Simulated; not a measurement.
# AlH3 (R-3c): V_Al, q = +1, part 2 of 2

Aim: the structure, spin and electronic states of V_Al in AlH3 (R-3c) with charge +1. The model is a cell of 64 host atoms with 1 Al taken out.

Plane-wave PAW DFT, PBEsol; relaxation and single points of a defect supercell at fixed charge in a uniform background.

So far. Step 2 (Relaxing the atoms, PBEsol): Among the atoms that came to bonding distance: H56–H28 0.90 Å (from 2.46); H23–H13 0.79 Å (from 2.46); H43–H38 0.79 Å (from 2.42).

## Step 3: Single point

Level of this step: plane-wave PAW DFT, PBEsol; single point of a charged defect supercell on the structure relaxed with PBEsol.

Defect states can disperse in a cell of this size, so the energy is taken again at a 2×2×2 shifted mesh, on the relaxed structure. This run also reports how far each state near the gap is spread, and the spin density at the nuclei.

The sampling is now a 2×2×2 shifted mesh.

The input, qp1_M2.point/input.yaml:

```yaml
crystal:
  checkpoint: "../qp1_M2.relax.run"
  host: checkpoint
total_charge: 1
basis:
  ecutwfc: 420
  xc_grid: 2
hamiltonian:
  xc: pbesol
kpoints:
  mp_grid: { grid: [2, 2, 2], shift: [0.5, 0.5, 0.5] }
magnetization:
  spin_polarized: true
  initial_magnetization: 2
  spin_locking: { lock_magnetization: hard }
scf:
  occupations: { method: fermi_dirac, width: 0.01 }
  max_iter: 100
output:
  forces: true
  eigenvalues: true
  charged_corrections:
    epsilon: [4.97, 4.97, 5.17]
    static_epsilon: [11.61, 11.61, 14.44]
    defect_position: [0.5, 0.5, 0.5]
  eigenstates: { localisation: true }
  populations: true
  efg: {}
checkpoint:
  read: "../qp1_M2.relax.run"
  write: "../qp1_M2.point.run"
  compress: false
  write_wavefunctions: false
  write_every: 100000
```

Run with:

```bash
dft run input.yaml --threads 2 --pin off --max-ram 3768MiB --backend cpu --events-out ev --progress --plain --runs-dir out
```

Numbers of over 12 decimals in the logs are rounded to 6 here.

Output:

```text
[...]
crystal.checkpoint: the structure is that of <dir>, a `relax` run, at its step 35: its result, under pbesol at a charge of 1 e; 63 atoms read, 0 with a starting moment; crystal.structure_sha256 for this input is
[...]
Crystal: 63 atoms, lattice volume = 513.518 Å³
Basis set: ecut = 420 eV, 10017 PW (Γ), exchange–correlation on 128×128×128 points (8 copies of the dense FFT grid, shifted against one another)
Bands: 110, of which v1, the nominal top of the filled ones, is band 46 counted from 1 (45 counted from 0)
Symmetry: 1 space group operations
[...]
k-points: 4 of 8 (time reversal used)
[...]
Starting moments: Σ|m| = 2 μB on 63 of 63 sites; this step starts from the density that it was given
[...]
iter 1 solved again at ethr=5.86e-5 eV; its pass at ethr=3.10e-3 eV (dr2=5.39e-2 eV) is discarded
[...]
SCF iter   8: F=-8618.153713 eV  HF=-8618.153713 eV  |F-HF|=3.98e-10  |Δ(HF+E_count)|=   2.13e-8  Δρ=1.75e-7 (↑1.75e-7 ↓1.60e-7)  dr2=1.36e-9  dr2_m=1.61e-11  M=2.000 μB ∫|m|=2.022 μB  ethr=1.33e-11  ⟨swp⟩=3.0  Hψ=1584  notcnv=0
SCF 1 converged in 8 iterations: F = -8618.153713 eV  dr2 = 1.36e-9
[...]
SCF converged after 8 iterations
Stability checked in part: among states of this total moment the steps that led to this state did not find it unstable. No probe was made; neither looks for a lower state of another moment (fixed_total_moment; see scf.lower_state_search)
Magnetization: 2.0000 μB (47.0000 up, 45.0000 down)
Absolute magnetization: 2.0224 μB (∫|ρ↑−ρ↓|, with the PAW one-centre terms)
[...]
Per-site moments (μB) at R_I (Å): [(0.013607, 0.713730), (0.00692225, 0.696304), (0.00345206, 0.713730), [... 60 left out ...]
Free energy (F): -8618.153713 eV
[...]
Internal energy: -8618.153074 eV  (E = F + TS)
E sigma→0 (E₀):  -8618.153393 eV
Entropy (-TS):   -0.000639 eV (-0.010 meV/atom)
Fermi energy:    4.206041 (↑ 4.622250, ↓ 2.523217) eV
[...]
--- Forces (eV/Å), atoms counted from 1 ---
  atom   1  Al    -0.01658924     0.00635238    -0.04899571
  atom   2  Al     0.01249825     0.02634466    -0.01089715
  [... 10 atoms left out ...]
  atom  13  H      0.06372891     0.01314683    -0.14651278
  atom  14  H      0.03612453     0.02970334     0.03244477
  [... 6 atoms left out ...]
  atom  21  H     -0.01979957    -0.03291342     0.00857668
  [... 1 atom left out ...]
  atom  23  H      0.01324573    -0.00248804     0.15265971
  [... 4 atoms left out ...]
  atom  28  H      0.14501266     0.06330264    -0.05676477
  [... 9 atoms left out ...]
  atom  38  H     -0.00116890    -0.02052877    -0.13391452
  atom  39  H      0.07848410     0.03466817    -0.02487966
  [... 3 atoms left out ...]
  atom  43  H     -0.11051843    -0.01259300     0.03948964
  [... 8 atoms left out ...]
  atom  52  H     -0.14430640    -0.03203476     0.02055659
  [... 3 atoms left out ...]
  atom  56  H     -0.02945860    -0.12410538    -0.10767765
  [... 7 atoms left out ...]
  max |Σ_I F_I| component: 8.41e-6 eV/Å
--- PAW observables at the nuclei: V_zz in 10²¹ V/m², potentials from the cell's mean, atoms counted from 1 ---
  [... 24 lines on atoms farther from the defect left out ...]
  atom  13  H  V_zz =    +2.405372   η = 0.0946   by run symmetry: allowed
            electrostatic potential = -36.416296 V   contact ρ = 2.842301 e/Å³   contact ρ_s (e/Å³): all electrons +0.017817, valence +0.017824
  atom  14  H  V_zz =    +1.055062   η = 0.2940   by run symmetry: allowed
[...]
atom  21  H  V_zz =    +1.077532   η = 0.2637   by run symmetry: allowed
[...]
atom  23  H  V_zz =    +2.371564   η = 0.1762   by run symmetry: allowed
[...]
atom  28  H  V_zz =    +1.306762   η = 0.0921   by run symmetry: allowed
[...]
atom  38  H  V_zz =    +2.422827   η = 0.1676   by run symmetry: allowed
[...]
atom  39  H  V_zz =    +0.886133   η = 0.3571   by run symmetry: allowed
[...]
atom  43  H  V_zz =    +2.412267   η = 0.1323   by run symmetry: allowed
[...]
atom  52  H  V_zz =    +1.057199   η = 0.2763   by run symmetry: allowed
[...]
atom  56  H  V_zz =    +1.524045   η = 0.0421   by run symmetry: allowed
[...]
F Makov-Payne    = n/a  (the rows are of the electrons' constant alone; dft place-levels tells what screens the charge)
[...]
--- Band table (eV; the first three rows and the last of 8) ---
[...]
[... further k-points left out ...]
--- Löwdin populations: 63 sites ---
  site symbol       q [e]    m [muB]
     0     Al      2.3573     0.0746
     1     Al      2.3623     0.0452
  [... 10 atoms left out ...]
    12      H      0.9237     0.0116
    13      H      1.1847    -0.0000
  [... 6 atoms left out ...]
    20      H      1.1853     0.0004
  [... 1 atom left out ...]
    22      H      0.9421     0.0039
  [... 4 atoms left out ...]
    27      H      1.0132     0.1371
  [... 9 atoms left out ...]
    37      H      0.9359     0.0007
    38      H      1.1856    -0.0014
  [... 3 atoms left out ...]
    42      H      0.9181     0.0049
  [... 8 atoms left out ...]
    51      H      1.1894     0.0084
  [... 3 atoms left out ...]
    55      H      1.0447     0.1059
  [... 7 atoms left out ...]
  spilling = 0.009720 (of n_electrons = 92.000000)
```

Wall time 64 s (2 threads of Arm Neoverse V1, shared host); peak memory 1.2 GiB; 2.1 min of CPU time.

In the SCF lines HF is the Harris–Foulkes energy and dr2 the Hartree energy of the density residual, in eV; the loop may stop once dr2 is under the threshold and the program's other checks hold. Hψ counts applications of the Hamiltonian.

Under PBEsol at a 2×2×2 shifted mesh the largest force component on this structure is 0.26 eV/Å, so it isn't at rest in these settings.

From eigenstates.tsv, first k-point; energies on the run's zero. The participation number counts the atoms that a state is spread over, of 63; bands count from 0.

```tsv
spin	band	energy (eV)	occupation	participation	largest share on	share
down	39	0.554	1.00	38.0	H51	0.07
down	40	0.678	1.00	30.5	H3	0.09
down	41	0.693	1.00	30.5	H5	0.08
down	42	0.968	1.00	33.8	H45	0.05
down	43	1.054	1.00	26.2	H60	0.09
down	44	1.097	1.00	22.4	H62	0.09
down	45	4.077	0.00	16.9	H28	0.15
down	46	4.301	0.00	47.7	Al33	0.04
down	47	4.784	0.00	57.0	Al41	0.03
down	48	4.920	0.00	49.9	Al2	0.04
down	49	5.151	0.00	54.4	Al9	0.03
up	41	0.644	1.00	30.7	H6	0.07
up	42	0.922	1.00	33.4	H40	0.05
up	43	1.018	1.00	25.5	H60	0.09
up	44	1.058	1.00	22.3	H62	0.09
up	45	3.326	1.00	11.8	H28	0.19
up	46	4.122	1.00	46.0	Al33	0.05
up	47	4.658	0.03	57.1	Al9	0.03
up	48	4.803	0.00	49.7	Al2	0.04
up	49	4.990	0.00	53.7	Al9	0.04
up	50	5.268	0.00	52.9	Al33	0.05
up	51	5.444	0.00	51.6	Al49	0.05
```

Under PBEsol at the first k-point of a 2×2×2 shifted mesh, the highest filled state is spin up, spread over 46 of 63 atoms, and the lowest empty one, 0.04 eV below it, is spin down, spread over 17 of 63 atoms.

Löwdin populations of the atoms near the centre, and their excess over far atoms of the same element, which can also hold differences between inequivalent host sites (the log counts sites from 0):

```tsv
atom	distance from the centre (Å)	electrons	excess
H28	1.41	1.013	-0.177
H56	1.54	1.045	-0.145
H13	1.64	0.924	-0.266
H38	1.71	0.936	-0.254
H23	1.84	0.942	-0.248
H43	1.88	0.918	-0.272
H39	3.01	1.186	-0.004
H21	3.02	1.185	-0.005
```

The atoms' spheres hold 0.47 of the 2 μB, none over 0.03 μB.

Contact couplings A = (2/3) μ0 ge μB gN μN ρs / (2S h), for each element's most abundant magnetic isotope:

```tsv
atom	isotope	distance from the centre (Å)	contact spin density (e/Å³)	A (MHz)
Al25	27Al	3.18	2.72	234.9
Al49	27Al	3.16	2.32	200.4
Al18	27Al	4.34	2.17	187.6
Al33	27Al	3.54	2.16	186.4
Al1	27Al	5.36	1.89	163.0
Al34	27Al	4.30	1.81	156.4
Al50	27Al	4.62	1.80	155.4
Al42	27Al	4.66	1.71	148.1
Al10	27Al	4.34	1.66	143.5
Al57	27Al	5.40	1.62	139.9
```

From the caveats of place-levels on the PBEsol run of this state at a 2×2×2 shifted mesh, each cut to its opening words:

- charge +1 (2 μB): how wide its charge is, is not read beside other atoms or cores, and a band state would take no correction
- charge +1 (2 μB): its alignment with the host at atomic sites is doubtful: the mean over the far sites moves by +0.0674 eV from their farther parts to their nearer, more than [...]
- charge +1 (2 μB): the host's ions (past the first shell or, of a walk that freed a part, those that it held) aren't shown at rest: they stand up to 0.315 Å off their sites, 2.23 [...]
- charge +1 (2 μB): its sublattices stand up to 0.0301 Å off the host's, which by the two runs' forces adds about +0.02 eV to its energy against the host's, and moves the band [...]
- charge +1 (2 μB): its displacements don't fall off away from the defect: farther atoms stand 0.051 Å off the host's places
- charge +1 (2 μB): its moments are held at its close (magnetization.spin_locking), by a field of 0.398 eV a Bohr magneton, and its energy and levels are of the state that this [...]

## Step 4: Summary of results

```yaml
charge: +1
total_moment: 2.00 μB, locked in the input
energy_over_the_lowest_state_of_this_charge_uncorrected: 2.07 eV
energy_gained_in_the_first_finished_relaxation_of_this_state_as_set_up: 6.84 eV, from the randomly displaced start
largest_displacement_from_the_ideal_sites: 2.52 Å
atoms_nearest_to_the_centre: H 1.41, H 1.54, H 1.64, H 1.71, H 1.84, H 1.88 Å
highest_filled_state_at_the_first_k_point: spin up, spread over 46 of 63 atoms
lowest_empty_state_at_the_first_k_point: 0.04 eV below it, spin down, spread over 17 of 63 atoms
```

In words: At charge +1 the cell relaxes by 6.84 eV from its start (a figure that depends in part on that start) in its first finished relaxation; after the last one (PBEsol) atoms stand up to 2.52 Å from the ideal sites; at the first k-point the highest filled state is spread over 46 of 63 atoms and the lowest empty one lies 0.04 eV below it. place-levels (PBEsol) holds charge +1 at 0 μB (lowest) and 2 μB (2.28 eV over the lowest), and puts (+1/0) at 2.43 eV (with band filling) (no change of the lowest state) above the valence top, with a gap of 2.33 eV. Another run of this charge, with another spin or start, lies 2.07 eV lower under PBEsol at a 2×2×2 shifted mesh, so this is not the ground state. The energy fell by 6.839 eV from the randomly displaced start; against the sites as typed, H13 ends farthest off, by 2.52 Å, once the mean shift is taken out. Under PBEsol the spin or a carrier reads as spread out; as far as it is, those hyperfine couplings shrink as the cell grows and aren't those of a centre alone. Limits: the images are only 8.7 Å apart; PBEsol makes the gap too small and tends to spread out bound carriers; force components of up to 0.26 eV/Å remain in a run at the final settings.

[Logs are printed without paths, hosts, clocks, repeated set-up lines and the standing remarks that a program may print on its own settings, such as how far it seeks lower states.]

[Hosts, paths, dates, database ids (printed as entryN), source tags and the programs' standing remarks are cut or masked in the printed files.]

[A defect's name tells the site on which it was built; relaxed atoms can leave that site.]

[For some hosts the program warned that the k-mesh of the response run may be too coarse for force constants and the static dielectric constant; such warnings are not shown here.]
